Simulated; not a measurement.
# LaOF (P4/nmm):Zr_La, thermodynamic levels from a 24-atom cell

Wanted: the transition levels of a substitutional impurity in LaOF (P4/nmm), from a cell of 24 host atoms with 1 La taken out and 1 Zr put in.

Program: an electronic-structure code. Level of theory: place-levels on r2SCAN runs: charge-transition levels and formation energies with image-charge correction and potential alignment at the atomic sites. Results are calculated unless marked as measured.

This is a report of a sequence of runs, with most program output left out.

## (1) The structure

The cell holds 24 atoms: 7 La, 1 Zr, 8 O and 8 F. Cell: a = 8.196 Å, b = 8.196 Å, c = 8.196 Å, α = 120.3°, β = 120.3°, γ = 89.4°. It derives from LaOF (space group P4/nmm). Nearest the centre at fractional (0.358, 0.608, 0.250): Zr2 at 0.00 Å, O16 at 2.39 Å, O14 at 2.39 Å, O10 at 2.39 Å, O9 at 2.39 Å, F23 at 2.63 Å, F20 at 2.63 Å, F18 at 2.63 Å.

Known beforehand: the electronic dielectric constant, (3.78, 3.78, 3.33), and the static one, (17.99, 17.99, 12.96), computed on the host (DFPT, PBEsol, on the r2SCAN cell), and a cell off the functional's own equilibrium shifts the ionic part.

The cell's shortest repeat is 8.2 Å.

## (2) Charge states

A transition level is the Fermi level at which two charge states cost the same, so each charge needs its own total energy, at its own relaxed structure.

Each atom starts 0.03 Å or so off its site in a random direction: a symmetric start keeps its symmetry, and would miss off-centre moves and Jahn–Teller distortions. Forces are taken at one point at (¼, ¼, ¼). The cell holds 1 electron fewer than the neutral one, with a uniform background that keeps it neutral on the whole.

The sampling was tested on the host first: at the k-points planned (1x1x1 shifted 0.25 0.25 0.25) its energy lies -0.024 eV an atom from the dense-mesh value, a large miss, so this sampling is coarse for the host.

One of the inputs; charge, spin and start change from state to state.

qp1.relax/input.yaml reads:

```yaml
crystal:
  lattice:
    - [-4.07681041, 4.07681041, 5.82537677]
    - [4.07681041, -4.07681041, 5.82537677]
    - [4.07681041, 4.07681041, -5.82537677]
  atoms:
    - { symbol: La, position: [0.35779291, 0.10779291, 0.75] }
    - { symbol: La, position: [0.35779291, 0.60779291, 0.25] }
    - { symbol: La, position: [0.85779291, 0.10779291, 0.25] }
    - { symbol: La, position: [0.85779291, 0.60779291, 0.75] }
    - { symbol: La, position: [0.39220709, 0.14220709, 0.25] }
    - { symbol: La, position: [0.39220709, 0.64220709, 0.75] }
    - { symbol: La, position: [0.89220709, 0.14220709, 0.75] }
    - { symbol: La, position: [0.89220709, 0.64220709, 0.25] }
    - { symbol: O, position: [0.25, 0.25, 0.0] }
    - { symbol: O, position: [0.25, 0.75, 0.5] }
    - { symbol: O, position: [0.75, 0.25, 0.5] }
    - { symbol: O, position: [0.75, 0.75, 0.0] }
    - { symbol: O, position: [0.0, 0.0, 0.5] }
    - { symbol: O, position: [0.0, 0.5, 0.0] }
    - { symbol: O, position: [0.5, 0.0, 0.0] }
    - { symbol: O, position: [0.5, 0.5, 0.5] }
    - { symbol: F, position: [0.25, 0.25, 0.5] }
    - { symbol: F, position: [0.25, 0.75, 0.0] }
    - { symbol: F, position: [0.75, 0.25, 0.0] }
    - { symbol: F, position: [0.75, 0.75, 0.5] }
    - { symbol: F, position: [0.0, 0.0, 0.0] }
    - { symbol: F, position: [0.0, 0.5, 0.5] }
    - { symbol: F, position: [0.5, 0.0, 0.5] }
    - { symbol: F, position: [0.5, 0.5, 0.0] }
  supercell: [1, 1, 1]
  defects: [{ substitution: { at: 1, symbol: Zr } }]
total_charge: 1
basis:
  ecutwfc: 500
  xc_grid: 2
hamiltonian:
  xc: r2scan
kpoints:
  mp_grid: { grid: [1, 1, 1], shift: [0.25, 0.25, 0.25] }
scf:
  occupations: { method: fixed }
  max_iter: 100
output:
  forces: true
  charged_corrections:
    epsilon: [3.78, 3.78, 3.33]
    static_epsilon: [17.99, 17.99, 12.96]
relax:
  f_tol: 0.02
  max_steps: 80
  random_displacement: { amplitude: 0.03, seed: 2387 }
checkpoint:
  write: "../qp1.relax.run"
  compress: false
  write_wavefunctions: true
  write_every: 100000
```

On the command line:

```console
$ dft run input.yaml --threads 4 --pin off --max-ram 13189MiB --backend cpu --events-out ev --progress --plain --runs-dir out
```

The relaxed structure is kept and the sampling changed to a 2×2×2 shifted mesh.

The run of this state that the levels use, under r2SCAN:

qp1.point/input.yaml reads:

```yaml
crystal:
  checkpoint: "../qp1.relax.run"
  host: checkpoint
total_charge: 1
basis:
  ecutwfc: 500
  xc_grid: 2
hamiltonian:
  xc: r2scan
kpoints:
  mp_grid: { grid: [2, 2, 2], shift: [0.5, 0.5, 0.5] }
scf:
  occupations: { method: fermi_dirac, width: 0.01 }
  max_iter: 100
output:
  forces: true
  eigenvalues: true
  charged_corrections:
    epsilon: [3.78, 3.78, 3.33]
    static_epsilon: [17.99, 17.99, 12.96]
    defect_position: [0.357853, 0.607853, 0.25]
  eigenstates: { localisation: true }
  populations: true
  band_densities: [{ bands: [v1, v1] }, { bands: [c1, c1] }]
  write_density: true
  write_potential: true
  volumetric_format: npy
  elf: true
checkpoint:
  read: "../qp1.relax.run"
  write: "../qp1.point.run"
  compress: false
  write_wavefunctions: false
  write_every: 100000
```

Relaxations under r2SCAN at one point at (¼, ¼, ¼); times on 4 threads of Arm Neoverse V1, shared host:

```
charge  moment (μB)  occupations    outcome  steps  largest displacement against the far atoms (Å)   time
     0            1        fixed  converged      8                                            0.60  2 min
    +1            0        fixed  converged     17                                            0.60   75 s
```

Single points under r2SCAN at a 2×2×2 shifted mesh; times on 4 threads of Arm Neoverse V1, shared host:

```
charge  moment (μB)  occupations    outcome  time
     0            1  fermi-dirac  converged  63 s
    +1            0  fermi-dirac  converged  22 s
```

Distances (Å) from Zr2 to the nearest atoms after relaxation with r2SCAN:

```
charge  moment (μB)      1.      2.      3.      4.      5.      6.
     0            1  O 2.09  O 2.09  O 2.09  O 2.09  F 3.14  F 3.14
    +1            0  O 2.04  O 2.04  O 2.18  O 2.18  F 2.24  F 2.24
```

## (3) place-levels, r2SCAN, a 2×2×2 shifted mesh

A charged cell interacts with its images and the background, and its potential has another zero than the host's. place-levels removes the first by a point-charge model, screened by the static dielectric constant since the ions have relaxed around the charge, and the second by comparing potentials at atoms far from the defect.

The host is a run of the defect-free crystal in the same cutoffs, grids and k-points, so that basis and sampling errors cancel in part in the differences. Its band edges come from a run of the primitive cell that searches the zone for them. Chemical potentials are energies per atom of La (dhcp) and Zr (hcp), run with the same functional and cutoff.

levels.point.yaml reads:

```yaml
host:
  run: host.point.run
  levels_from: { run: edges.point.run }
states: [q0_M1.point.run, qp1.point.run]
geometry_from:
  q0_M1.point.run: q0_M1.relax.run
  qp1.point.run: qp1.relax.run
  host.point.run: host.relax.run
chemical_potentials:
  La:
    energy: -6264.678007
    dataset: "<sha256 of the dataset>"
  Zr:
    energy: -4195.023034
    dataset: "<sha256 of the dataset>"
epsilon: [3.78, 3.78, 3.33]
static_epsilon: [17.99, 17.99, 12.96]
vertical:
  - { from: qp1.point.run, to: qp1.point_neutral.run }
```

On the command line:

```console
$ dft place-levels levels.point.yaml -- --threads 4 --pin off --max-ram 13189MiB
```

The job ended after 0.24 s (4 threads of Arm Neoverse V1, shared host).

Under r2SCAN the gap is 5.05 eV, (+1/0) 4.27 eV.

Levels between the charges placed, in eV above the valence top:

```
        gap (eV)  (+1/0)
r2SCAN      5.05    4.27
```

Corrections by state:

```
charge  moment (μB)  image terms and alignment (eV)  band filling (eV)                                  ε used  over the lowest of its charge, as the program ranks them, band filling apart (eV)
    +1          0.0                          -0.245                  -  principal values (12.96, 17.99, 17.99)                                                                              0.000
     0          1.0                           0.000                  -                                       -                                                                              0.000
```

The charged structures listed were also run neutral, and place-levels reads from each pair, by the potential or the spins, how wide the charge is by which they differ; that can be the carrier of either run.

```
charge  rms radius (Å)  spread where it is widest against the cell (Å)  wide from (Å)  reading
    +1             2.7                                            1.52           1.00     wide
```

The neutral runs of these pairs need not share the spin of the lowest neutral state, and very wide values only mean spread over the cell.

From the program's caveats on the states, each cut to its opening words:

- charge +1: it parts from the run at its places by a charge that spreads by about 1.5 Å along one vector (1 Å or more is wide), by its potential at epsilon [3.78, 3.78, [...]
- charge +1, 0 (1 μB): its alignment with the host at atomic sites is doubtful: the cell is too small to show whether the defect's potential has decayed: take a larger one
- charge +1: its sublattices stand up to 0.1323 Å off the host's, which by the two runs' forces adds about -0.01 eV to its energy against the host's, and moves the band [...]
- charge 0 (1 μB): flagged: stability check not made

Chemical potentials of the elements' reference phases, run alike. Formation energy by charge state (elemental references; gap 5.05 eV):

```
charge  at valence top (eV)  at conduction bottom (eV)  correction included (eV)
    +1                -1.68                       3.38                     -0.25
     0                 2.59                       2.59                      0.00
```

| Fermi level (eV) | lowest formation energy (eV) |
| --- | --- |
| 0.00 | -1.68 |
| 0.46 | -1.22 |
| 0.92 | -0.76 |
| 1.38 | -0.30 |
| 1.84 | 0.16 |
| 2.30 | 0.62 |
| 2.76 | 1.08 |
| 3.22 | 1.54 |
| 3.68 | 2.00 |
| 4.14 | 2.46 |
| 4.60 | 2.59 |
| 5.05 | 2.59 |

## (4) Effect of the sampling

The relaxations' own energies give the levels at their sampling, for comparison.

levels.relax_mesh.yaml reads:

```yaml
host:
  run: host.relax.run
  levels_from: { run: edges.relax.run }
states: [q0_M1.relax.run, qp1.relax.run]
chemical_potentials:
  La:
    energy: -6264.678007
    dataset: "<sha256 of the dataset>"
  Zr:
    energy: -4195.023034
    dataset: "<sha256 of the dataset>"
```

On the command line:

```console
$ dft place-levels levels.relax_mesh.yaml -- --threads 4 --pin off --max-ram 13189MiB
```

Run time: 0.11 s. Hardware: 4 threads.

Levels between neighbouring charges, in eV above the valence top:

```
                        gap (eV)  (+1/0)
one point at (¼, ¼, ¼)      5.05    4.39
  a 2×2×2 shifted mesh      5.05    4.27
```

Going from one point at (¼, ¼, ¼) to a 2×2×2 shifted mesh moves the levels that carry no band-filling term by up to 0.12 eV and formation energies against the elements by up to 0.24 eV.

## (5) place-levels, r2SCAN, cutoff 300

The energy is taken again at a 2×2×2 shifted mesh, on the same structure.

qp1.s0/input.yaml reads:

```yaml
crystal:
  checkpoint: "../qp1.relax.run"
  host: checkpoint
total_charge: 1
basis:
  ecutwfc: 300
  xc_grid: 2
hamiltonian:
  xc: r2scan
kpoints:
  mp_grid: { grid: [2, 2, 2], shift: [0.5, 0.5, 0.5] }
scf:
  occupations: { method: fermi_dirac, width: 0.01 }
  max_iter: 100
output:
  forces: true
  eigenvalues: true
  charged_corrections:
    epsilon: [3.78, 3.78, 3.33]
    static_epsilon: [17.99, 17.99, 12.96]
    defect_position: [0.357853, 0.607853, 0.25]
checkpoint:
  write: "../qp1.s0.run"
  compress: false
  write_wavefunctions: false
  write_every: 100000
```

Elapsed: 11 s, on 4 threads; peak memory 0.97 GiB.

levels.s0.yaml reads:

```yaml
host:
  run: host.s0.run
  levels_from: { run: edges.s0.run }
states: [q0_M1.s0.run, qp1.s0.run]
geometry_from:
  q0_M1.s0.run: q0_M1.relax.run
  qp1.s0.run: qp1.relax.run
  host.s0.run: host.relax.run
```

On the command line:

```console
$ dft place-levels levels.s0.yaml -- --threads 4 --pin off --max-ram 13189MiB
```

Wall time 0.15 s (4 threads).

Under r2SCAN the gap is 5.04 eV, (+1/0) 4.27 eV.

## (6) Levels against the band edges, r2SCAN, cutoff 380

qp1.s1/input.yaml, as its differences from qp1.s0/input.yaml of step 5:

```diff
@@ -5,3 +5,3 @@
 basis:
-  ecutwfc: 300
+  ecutwfc: 380
   xc_grid: 2
@@ -22,3 +22,3 @@
 checkpoint:
-  write: "../qp1.s0.run"
+  write: "../qp1.s1.run"
   compress: false
```

The job ended after 15 s (4 threads; peak memory 1.2 GiB).

levels.s1.yaml reads:

```yaml
host:
  run: host.s1.run
  levels_from: { run: edges.s1.run }
states: [q0_M1.s1.run, qp1.s1.run]
geometry_from:
  q0_M1.s1.run: q0_M1.relax.run
  qp1.s1.run: qp1.relax.run
  host.s1.run: host.relax.run
```

On the command line:

```console
$ dft place-levels levels.s1.yaml -- --threads 4 --pin off --max-ram 13189MiB
```

It took 0.14 s on 4 threads.

Under r2SCAN the gap is 5.06 eV, (+1/0) 4.27 eV; the stage before (r2SCAN) gave a gap of 5.04 eV and levels within 0.01 eV of these.

## (7) place-levels, r2SCAN, cutoff 460

qp1.s2/input.yaml, as its differences from qp1.s1/input.yaml of step 6:

```diff
@@ -5,3 +5,3 @@
 basis:
-  ecutwfc: 380
+  ecutwfc: 460
   xc_grid: 2
@@ -22,3 +22,3 @@
 checkpoint:
-  write: "../qp1.s1.run"
+  write: "../qp1.s2.run"
   compress: false
```

Wall time 18 s (4 threads); peak memory 1.5 GiB.

levels.s2.yaml reads:

```yaml
host:
  run: host.s2.run
  levels_from: { run: edges.s2.run }
states: [q0_M1.s2.run, qp1.s2.run]
geometry_from:
  q0_M1.s2.run: q0_M1.relax.run
  qp1.s2.run: qp1.relax.run
  host.s2.run: host.relax.run
```

On the command line:

```console
$ dft place-levels levels.s2.yaml -- --threads 4 --pin off --max-ram 13189MiB
```

Wall time 0.15 s (4 threads).

Under r2SCAN the gap is 5.06 eV, (+1/0) 4.27 eV; the stage before (r2SCAN) gave a gap of 5.06 eV and levels within 0.00 eV of these.

## (8) place-levels, r2SCAN, cutoff 600

qp1.s3/input.yaml, as its differences from qp1.s2/input.yaml of step 7:

```diff
@@ -5,3 +5,3 @@
 basis:
-  ecutwfc: 460
+  ecutwfc: 600
   xc_grid: 2
@@ -22,3 +22,3 @@
 checkpoint:
-  write: "../qp1.s2.run"
+  write: "../qp1.s3.run"
   compress: false
```

Wall time 29 s (4 threads); peak memory 2 GiB.

levels.s3.yaml reads:

```yaml
host:
  run: host.s3.run
  levels_from: { run: edges.s3.run }
states: [q0_M1.s3.run, qp1.s3.run]
geometry_from:
  q0_M1.s3.run: q0_M1.relax.run
  qp1.s3.run: qp1.relax.run
  host.s3.run: host.relax.run
```

On the command line:

```console
$ dft place-levels levels.s3.yaml -- --threads 4 --pin off --max-ram 13189MiB
```

It took 0.14 s on 4 threads.

Under r2SCAN the gap is 5.05 eV, (+1/0) 4.27 eV; the stage before (r2SCAN) gave a gap of 5.06 eV and levels within 0.00 eV of these.

## (9) Placing the levels, r2SCAN, cutoff 700

qp1.s4/input.yaml, as its differences from qp1.s3/input.yaml of step 8:

```diff
@@ -5,3 +5,3 @@
 basis:
-  ecutwfc: 600
+  ecutwfc: 700
   xc_grid: 2
@@ -22,3 +22,3 @@
 checkpoint:
-  write: "../qp1.s3.run"
+  write: "../qp1.s4.run"
   compress: false
```

The job ended after 35 s (4 threads; peak memory 2.4 GiB).

levels.s4.yaml reads:

```yaml
host:
  run: host.s4.run
  levels_from: { run: edges.s4.run }
states: [q0_M1.s4.run, qp1.s4.run]
geometry_from:
  q0_M1.s4.run: q0_M1.relax.run
  qp1.s4.run: qp1.relax.run
  host.s4.run: host.relax.run
```

On the command line:

```console
$ dft place-levels levels.s4.yaml -- --threads 4 --pin off --max-ram 13189MiB
```

Run time: 0.15 s. Hardware: 4 threads.

Under r2SCAN the gap is 5.05 eV, (+1/0) 4.27 eV; the stage before (r2SCAN) gave a gap of 5.05 eV and levels within 0.00 eV of these.

## (10) place-levels, r2SCAN, cutoff 800

qp1.s5/input.yaml, as its differences from qp1.s4/input.yaml of step 9:

```diff
@@ -5,3 +5,3 @@
 basis:
-  ecutwfc: 700
+  ecutwfc: 800
   xc_grid: 2
@@ -22,3 +22,3 @@
 checkpoint:
-  write: "../qp1.s4.run"
+  write: "../qp1.s5.run"
   compress: false
```

The job ended after 42 s (4 threads; peak memory 2.9 GiB).

levels.s5.yaml reads:

```yaml
host:
  run: host.s5.run
  levels_from: { run: edges.s5.run }
states: [q0_M1.s5.run, qp1.s5.run]
geometry_from:
  q0_M1.s5.run: q0_M1.relax.run
  qp1.s5.run: qp1.relax.run
  host.s5.run: host.relax.run
```

On the command line:

```console
$ dft place-levels levels.s5.yaml -- --threads 4 --pin off --max-ram 13189MiB
```

It took 0.15 s on 4 threads.

Under r2SCAN the gap is 5.05 eV, (+1/0) 4.27 eV; the stage before (r2SCAN) gave a gap of 5.05 eV and levels within 0.00 eV of these.

## (11) Side by side

Levels between neighbouring charges, in eV above each run's own valence top:

```
                            gap (eV)  (+1/0)  CPU time a state at this stage (restarts are quicker than cold starts)
r2SCAN, 2×2×2 shifted mesh      5.05    4.27                                                                 2.7 min
             cutoff 300 eV      5.04    4.27                                                                    93 s
             cutoff 380 eV      5.06    4.27                                                                 2.1 min
             cutoff 460 eV      5.06    4.27                                                                 2.7 min
             cutoff 600 eV      5.05    4.27                                                                 4.3 min
             cutoff 700 eV      5.05    4.27                                                                 5.2 min
             cutoff 800 eV      5.05    4.27                                                                 6.1 min
```

Cost of the single points in the series (mean over the states), on Arm Neoverse V1, shared host:

```
      setting  threads  wall time  peak memory (GiB)  SCF cycles  plane waves
cutoff 300 eV        4       24 s                1.1          13         4605
cutoff 380 eV        4       33 s                1.4          13         6487
cutoff 460 eV        4       42 s                1.7          12         8673
cutoff 600 eV        4       66 s                2.4          13        12947
cutoff 700 eV        4       80 s                2.8          14        16353
cutoff 800 eV        4       94 s                3.4          13        19883
```

## (12) Summary of results

* gap of the host: 5.05 eV (r2SCAN)
* level (plus 1/0): 4.27 eV above the valence top
* lowest of the charges placed, just above the valence top (0.02 eV): +1
* lowest of the charges placed, just below the conduction bottom (0.02 eV): 0
* lowest formation energy at mid-gap of the charges run, elemental references: 0.85 eV

In words: Of the charges placed (0 and +1), the lowest changes at 4.27 eV (+1/0) above the valence top, in a gap of 5.05 eV. Charges above +1 and below 0 were not placed, so these runs say nothing of levels that involve them. States placed: +1 at 0 μB; 0 at 1 μB. Other spin states or structures, where not listed, weren't placed. Against the last setting (cutoff 800 eV) the levels differ by up to 0.01 eV at cutoff 300 eV, 0.00 eV at cutoff 380 eV, 0.00 eV at cutoff 460 eV, 0.00 eV at cutoff 600 eV, 0.00 eV at cutoff 700 eV; coarse members of the series are not the defect's levels. Zr is taken at its element; compounds, which aren't counted here, bound the chemical potentials and would shift these formation energies. Going from one point at (¼, ¼, ¼) to a 2×2×2 shifted mesh moves the levels that carry no band-filling term by up to 0.12 eV and formation energies against the elements by up to 0.24 eV. The program doubts the alignment of potentials for at least one state, a sign that the cell is small. What this leaves open: the images are only 8.2 Å apart; r2SCAN makes the gap too small and tends to spread out bound carriers; where a gas molecule sets a chemical potential or the host's formation energy, its binding is uncorrected; spin–orbit coupling, which can matter with heavy atoms, is left out; force components of up to 0.31 eV/Å remain in a run at the final settings.

[Logs are printed without paths, hosts, clocks, repeated set-up lines and the standing remarks that a program may print on its own settings, such as how far it seeks lower states.]

[Hosts, paths, dates, database ids (printed as entryN), source tags and the programs' standing remarks are cut or masked in the printed files.]

[Where a table of states has a column of steps, it counts the stored structures, which are thinned; the runs took as many ionic steps or more.]

[A defect's name tells the site on which it was built; relaxed atoms can leave that site.]

[For some hosts the program warned that the k-mesh of the response run may be too coarse for force constants and the static dielectric constant; such warnings are not shown here.]
